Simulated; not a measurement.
# Bands by layer and vacuum level of monolayer T-MoS2, part 2 of 3

How far below the vacuum do the levels of monolayer T-MoS2 lie, and where along the normal do they sit?

DFT, PBE, plane-wave PAW, default files, scalar-relativistic (the session's first sound run).

So far, work function, upper face (eV): step 2 (relaxing the atoms) 5.09.

## 3. Bands by layer (continued)

The DOS has structure finer than the step of the table below, so its rows give means over 1 eV, whole bins alone (the curve runs from -16.6 to 5.88 eV). Peaks (eV: height): total -13.3: 4.17, -5.5: 6.23, -4.1: 4.25, -2.7: 3.83; S 3p -5.5: 4.02, -4.1: 2.53, -2.9: 2.80, 0.3: 1.41; Mo 4d -5.5: 1.89, 0.7: 1.95, 1.1: 1.98, 1.6: 2.14; S 3s -13.3: 3.20; Mo 5p* 2.6: 0.258, 5.5: 1.68.

* holds the states left over by the projection beside any projected weight of its own. DOS against E, zero at the Fermi level; means over each step; values in states/eV/cell:

| E (eV) | total | S 3p | Mo 4d | S 3s | Mo 5p* | Mo 5s |
| --- | --- | --- | --- | --- | --- | --- |
| -16 | 0 | 0 | 0 | 0 | 0 | 0 |
| -15 | 0.186 | 0.00362 | 5.1e-4 | 0.107 | 5.2e-4 | 0.0743 |
| -14 | 1.04 | 0.0324 | 0.0523 | 0.787 | 0.00973 | 0.162 |
| -13 | 2.71 | 0.0598 | 0.342 | 2.21 | 0.0214 | 0.0759 |
| -12 | 0.0591 | 9.2e-4 | 0.00210 | 0.0549 | 6.8e-4 | 2.9e-4 |
| -11 | 0 | 0 | 0 | 0 | 0 | 0 |
| -10 | 0 | 0 | 0 | 0 | 0 | 0 |
| -9 | 0 | 0 | 0 | 0 | 0 | 0 |
| -8 | 0 | 0 | 0 | 0 | 0 | 0 |
| -7 | 0.348 | 0.207 | 0.106 | 0.00428 | 0.00408 | 0.0261 |
| -6 | 2.04 | 1.24 | 0.646 | 0.0561 | 0.0331 | 0.0696 |
| -5 | 2.46 | 1.53 | 0.750 | 0.0810 | 0.0471 | 0.0474 |
| -4 | 3.30 | 1.88 | 1.20 | 0.130 | 0.0541 | 0.0295 |
| -3 | 2.45 | 1.76 | 0.540 | 0.0818 | 0.0556 | 0.0132 |
| -2 | 1.50 | 0.998 | 0.440 | 0.0253 | 0.0301 | 0.00455 |
| -1 | 1.55 | 0.626 | 0.882 | 0.0105 | 0.0282 | 0.00262 |
| 0 | 1.53 | 0.748 | 0.745 | 0.00768 | 0.0236 | 0.00910 |
| 1 | 2.06 | 0.505 | 1.50 | 0.00580 | 0.0257 | 0.0304 |
| 2 | 1.47 | 0.400 | 0.954 | 0.0291 | 0.0644 | 0.0249 |
| 3 | 2.14 | 0.976 | 0.963 | 0.0735 | 0.124 | 0.00325 |
| 4 | 1.16 | 0.414 | 0.498 | 0.0856 | 0.121 | 0.0382 |
| 5 | 0.787 | 0.0128 | 0.0121 | 0.0128 | 0.720 | 0.0286 |

Sums over each group's atoms; a table of it gives point samples, which can step over narrow peaks. Table of DOS of the group by E, zero at the Fermi level; values in states/eV:

```csv
E (eV),layer 2: Mo 4d,layer 1: S 3p,layer 3: S 3p,layer 1: S 3s,layer 3: S 3s,layer 2: Mo 5s
-16,0,0,0,0,0,0
-15,1.3e-4,4.9e-4,4.9e-4,0.0207,0.0207,0.0318
-14,0.00847,0.00945,0.00945,0.166,0.166,0.134
-13,0.338,0.0274,0.0274,1.01,1.01,0.0716
-12,0,0,0,8.1e-6,8.1e-6,0
-11,0,0,0,0,0,0
-10,0,0,0,0,0,0
-9,0,0,0,0,0,0
-8,0,0,0,0,0,0
-7,0.0684,0.0667,0.0667,4.6e-4,4.6e-4,0.0182
-6,0.467,0.442,0.442,0.0266,0.0266,0.0828
-5,0.594,0.523,0.523,0.0320,0.0320,0.0400
-4,1.42,1.10,1.10,0.0693,0.0693,0.0254
-3,0.336,1.08,1.08,0.0405,0.0405,0.0136
-2,0.505,0.490,0.490,0.0118,0.0118,0.00418
-1,1.33,0.358,0.358,0.00947,0.00947,0.00219
0,0.903,0.450,0.450,0.00366,0.00366,0.00874
1,1.81,0.199,0.199,0.00285,0.00285,0.0237
2,0.206,0.0461,0.0461,0.00258,0.00258,0.00474
3,0.916,0.547,0.547,0.0165,0.0165,0.00228
4,0.859,0.356,0.356,0.0743,0.0743,0.0662
5,0.0117,0.00560,0.00560,0.00779,0.00779,0.0308
```

This run's widths, added to any smearing of the DOS itself: Gaussian 0.35 eV, Lorentzian 0.05 eV plus 0.05 an eV of depth. Intensity against binding energy, zero at the Fermi level; values in % of the maximum within 13 eV:

```
binding energy (eV)  150 eV  1486.7 eV  5950 eV
               -1.0   0.949      0.898    0.375
               -0.5    1.58       1.55    0.573
                0.0    17.0       18.0     5.24
                0.5    25.9       29.4     8.37
                1.0    48.6       59.8     17.3
                1.5    37.5       35.2     10.6
                2.0    50.0       38.7     12.3
                2.5    73.0       50.1     17.5
                3.0    79.4       50.9     18.3
                3.5    70.9       61.3     21.3
                4.0    98.1       87.0     30.5
                4.5    84.3       71.2     27.3
                5.0    65.8       54.0     19.7
                5.5    88.5       68.7     23.5
                6.0    50.4       41.6     15.7
                6.5    28.1       23.4     9.24
                7.0    12.6       10.5     4.32
                7.5    4.31       3.87     1.90
                8.0    2.59       2.55     1.51
                8.5    2.02       2.19     1.51
                9.0    1.83       2.17     1.68
                9.5    1.85       2.39     2.02
               10.0    2.07       2.87     2.60
               10.5    2.59       3.78     3.58
               11.0    3.64       5.54     5.40
               11.5    6.02       9.44     9.39
               12.0    13.2       21.0     21.1
               12.5    37.2       59.6     60.4
               13.0    63.4        102      102
               13.5    59.8       96.7     97.2
               14.0    32.1       51.5     53.7
               14.5    16.7       26.9     29.0
               15.0    8.53       13.7     14.9
               15.5    4.23       6.75     7.14
               16.0    2.55       4.03     4.18
               16.5    1.75       2.75     2.81
```

Maxima picked by a test of local sharpness, so broad peaks and shoulders can be missing; peaks within 0.45 eV of a curve's cut are left out. Valence peaks, by row:

```
photon energy (eV)  binding energy (eV)  height (% of the maximum within 13 eV)  main shell  its share (%)
               150                 13.2                                   66.93        S 3s          89.62
               150                  5.5                                   89.33        S 3p          78.69
               150                  4.1                                     100        S 3p          73.25
               150                  2.8                                   93.07        S 3p          84.15
               150                  1.1                                   52.38        S 3p          59.63
               150                  0.1                                   19.79        S 3p           66.1
              1487                 13.2                                   108.4        S 3s           87.9
              1487                  5.5                                    69.3       Mo 4d          56.41
              1487                 4.05                                   87.48       Mo 4d          60.73
              1487                 2.75                                   61.75       Mo 4d          45.04
              1487                 1.85                                   40.48       Mo 4d          62.06
              1487                 1.05                                   62.22       Mo 4d          80.64
              1487                  0.1                                   20.89       Mo 4d          75.81
              5950                 13.2                                     108        S 3s           94.7
              5950                 5.55                                    23.7       Mo 4d          44.72
              5950                  4.1                                   31.13       Mo 4d          45.33
              5950                 2.75                                   22.04       Mo 4d          34.14
              5950                 1.05                                   18.01       Mo 4d          75.34
              5950                  0.1                                   6.048       Mo 4d           70.8
```

From the Fermi level. The planar mean, electrostatic potential by z:

| z (Å) | planar mean, electrostatic potential (eV) |
| --- | --- |
| 0.0 | 5.09 |
| 0.5 | 5.09 |
| 1.0 | 5.09 |
| 1.5 | 5.09 |
| 2.0 | 5.09 |
| 2.5 | 5.09 |
| 3.0 | 5.09 |
| 3.5 | 5.09 |
| 4.0 | 5.09 |
| 4.5 | 5.09 |
| 5.0 | 5.07 |
| 5.5 | 4.97 |
| 6.0 | 4.53 |
| 6.5 | 2.43 |
| 7.0 | -5.21 |
| 7.5 | -8.53 |
| 8.0 | -7.02 |
| 8.5 | -11.9 |
| 9.0 | -19.4 |
| 9.5 | -13.1 |
| 10.0 | -6.75 |
| 10.5 | -8.55 |
| 11.0 | -6.04 |
| 11.5 | 1.78 |
| 12.0 | 4.43 |
| 12.5 | 4.95 |
| 13.0 | 5.06 |
| 13.5 | 5.08 |
| 14.0 | 5.09 |
| 14.5 | 5.09 |
| 15.0 | 5.09 |
| 15.5 | 5.09 |
| 16.0 | 5.09 |
| 16.5 | 5.09 |
| 17.0 | 5.09 |
| 17.5 | 5.09 |

The intensity has structure finer than the step of the table below, so its rows give means over 1 eV, whole bins alone (the curve runs from -16.6 to 1.38 eV). Peaks (eV: height): S K-beta -4.1: 100.0; S K-beta, E along x -5.4: 92.1, -3.9: 94.3; S K-beta, E along y -5.4: 92.1, -3.9: 94.3; S K-beta, E along z -4.3: 120, -2.8: 135; S L2,3 -13.2: 99.9.

Shapes are the site's partial DOS without matrix elements, which overweights lines from ligand s bands. The intensity by emission energy less the core level's binding energy, zero at the Fermi level; means over each step; values in % of the unpolarised maximum:

```
emission energy less the core level's binding energy (eV)  S K-beta  S K-beta, E along x  S K-beta, E along y  S K-beta, E along z  S L2,3  Mo L-beta2
                                                      -16     0.675                0.667                0.667                0.690    3.86        4.02
                                                      -15      1.14                 1.13                 1.13                 1.16    13.5        6.87
                                                      -14      2.25                 2.33                 2.33                 2.10    51.4        12.7
                                                      -13      2.79                 2.74                 2.74                 2.88    87.7        16.1
                                                      -12      1.85                 1.77                 1.77                 1.99    24.0        11.5
                                                      -11      1.76                 1.76                 1.76                 1.74    5.25        8.33
                                                      -10      2.31                 2.37                 2.37                 2.20    2.34        8.42
                                                       -9      3.60                 3.77                 3.77                 3.24    1.37        11.1
                                                       -8      7.15                 7.86                 7.86                 5.72   0.969        18.1
                                                       -7      22.5                 26.3                 26.3                 15.0    1.21        35.3
                                                       -6      62.7                 68.2                 68.2                 51.5    3.52        64.4
                                                       -5      87.0                 82.8                 82.8                 95.4    5.59        88.5
                                                       -4      95.8                 90.3                 90.3                  107    7.65        98.1
                                                       -3      91.8                 79.0                 79.0                  117    5.19        84.1
                                                       -2      65.8                 59.7                 59.7                 78.0    2.22        75.3
                                                       -1      40.0                 36.9                 36.9                 45.6   0.935        71.2
                                                        0      17.5                 16.0                 16.0                 17.7   0.272        43.7
```

Shapes are the site's partial DOS without matrix elements, which overweights lines from ligand s bands. Emission peaks, by row:

| line | energy (eV) | height (%) |
| --- | --- | --- |
| S K-beta | -5.4 | 87.52 |
| S K-beta | -4.15 | 100 |
| S K-beta | -2.85 | 97.35 |
| S K-beta, E along x | -5.45 | 92.32 |
| S K-beta, E along x | -3.95 | 94.34 |
| S K-beta, E along y | -5.45 | 92.32 |
| S K-beta, E along y | -3.95 | 94.34 |
| S K-beta, E along z | -4.35 | 120.4 |
| S K-beta, E along z | -2.8 | 135.1 |
| S K-beta, E along z | -1.1 | 50.32 |
| S L2,3 | -13.2 | 100 |
| S L2,3 | -4.3 | 9.272 |
| S L2,3 | -2.75 | 6.227 |
| Mo L-beta2 | -13.15 | 16.85 |
| Mo L-beta2 | -4.1 | 100 |
| Mo L-beta2 | -1.4 | 75.68 |

The spectra weight each projected shell by its atomic cross section (Dirac–Hartree–Slater) and angular factor, for unpolarised light with the analyser at 90° from the beam. Broadening, on top of any smearing of the DOS itself: a Gaussian of 0.35 eV and a Lorentzian of 0.05 eV plus 0.05 times the binding energy (full widths), Fermi edge at 300 K. Each atom is damped by exp[−depth/(λ cos θ)], θ = 30° from the normal, λ from the universal curve. Curves are cut 10 eV under the photon energy, above any shell that the free atom's threshold puts out of reach, or at the lower edge of the window: 16.6 eV at 150 eV, 16.6 eV at 1486.7 eV and 16.6 eV at 5950 eV. A star in tables and legends marks shells that hold the states left over by the projection (1.1 % of the filled ones), a stand-in for orbitals that the files don't project on. Dipole terms alone, which is rough above 3 keV; no background, satellites or final-state effects.

Share of each shell in the spectrum's area (%), by photon energy:

```
shell  150 eV  1486.7 eV  5950 eV
 S 3s    24.3       37.7     67.8
 S 3p    58.1       20.1      9.2
Mo 5s     0.4        1.2      4.2
Mo 4d    17.1       40.8     18.5
```

Regions along c: top from 10.2 to 14.6 Å, middle from 8.3 to 9.8 Å.

States with weight above 0.08 nearest the zero at K of the zone, within the window kept, -7.0 to 3.4 eV (levels that the program groups as degenerate share a row):

```
E (eV)  weight, total  weight, top  weight, middle
 -5.64           2.00         0.54            0.54
 -5.43           1.00         0.34            0.12
 -3.90           2.00         0.50            0.81
 -3.77           1.00         0.41            0.06
  0.47           2.00         0.32            1.21
  0.86           1.00         0.05            0.74
  3.22           2.00         0.34            1.10
```

States with weight above 0.08 nearest the zero at Γ of the zone, within the window kept, -7.0 to 3.4 eV (levels that the program groups as degenerate share a row):

| E (eV) | weight, total | weight, top | weight, middle |
| --- | --- | --- | --- |
| -6.40 | 1.00 | 0.21 | 0.49 |
| -3.83 | 2.00 | 0.27 | 1.16 |
| -3.01 | 1.00 | 0.31 | 0.17 |
| -0.98 | 1.00 | 0.20 | 0.40 |
| -0.91 | 2.00 | 0.10 | 1.50 |
| -0.18 | 2.00 | 0.79 | 0.12 |
| 3.20 | 2.00 | 0.62 | 0.67 |

States with weight above 0.08 nearest the zero at M of the zone, within the window kept, -7.0 to 3.4 eV (levels that the program groups as degenerate share a row):

```csv
E (eV),"weight, total","weight, top","weight, middle"
-6.96,1.00,0.28,0.25
-5.25,1.00,0.38,0.10
-4.88,1.00,0.22,0.46
-4.02,1.00,0.21,0.37
-2.84,1.00,0.30,0.25
-2.13,1.00,0.18,0.48
-1.57,1.00,0.38,0.09
1.13,1.00,0.01,0.95
1.81,1.00,0.09,0.70
```

The largest force component on a free atom is 0.106 eV/Å. The relaxation held a dispersion term that this run leaves out, so the two needn't agree; the term doesn't enter the levels. At the Fermi level the DOS is 1.95 states/eV a cell, and on the broadened curves Mo 4d holds 50 % of the total there.

Run time: 5.5 s on 2 threads of Arm Neoverse V2, shared host (SCF, states at listed k-points, fields at the nuclei and DOS, PBE, MoS2, 3 atoms, k-mesh 12×12×1, cutoff 420 eV).

[end of part 2 of 3]

[Logs are printed without paths, hosts, clocks, repeated set-up lines and the standing remarks that a program may print on its own settings, such as how far it seeks lower states.]

[Hosts, paths, dates, database ids (printed as entryN), source tags and the programs' standing remarks are cut or masked in the printed files.]

[Maps of the electrostatic potential energy from the program leave out the sawtooth potential of an applied field or a dipole correction, so their vacuum need not be flat; work functions include it.]
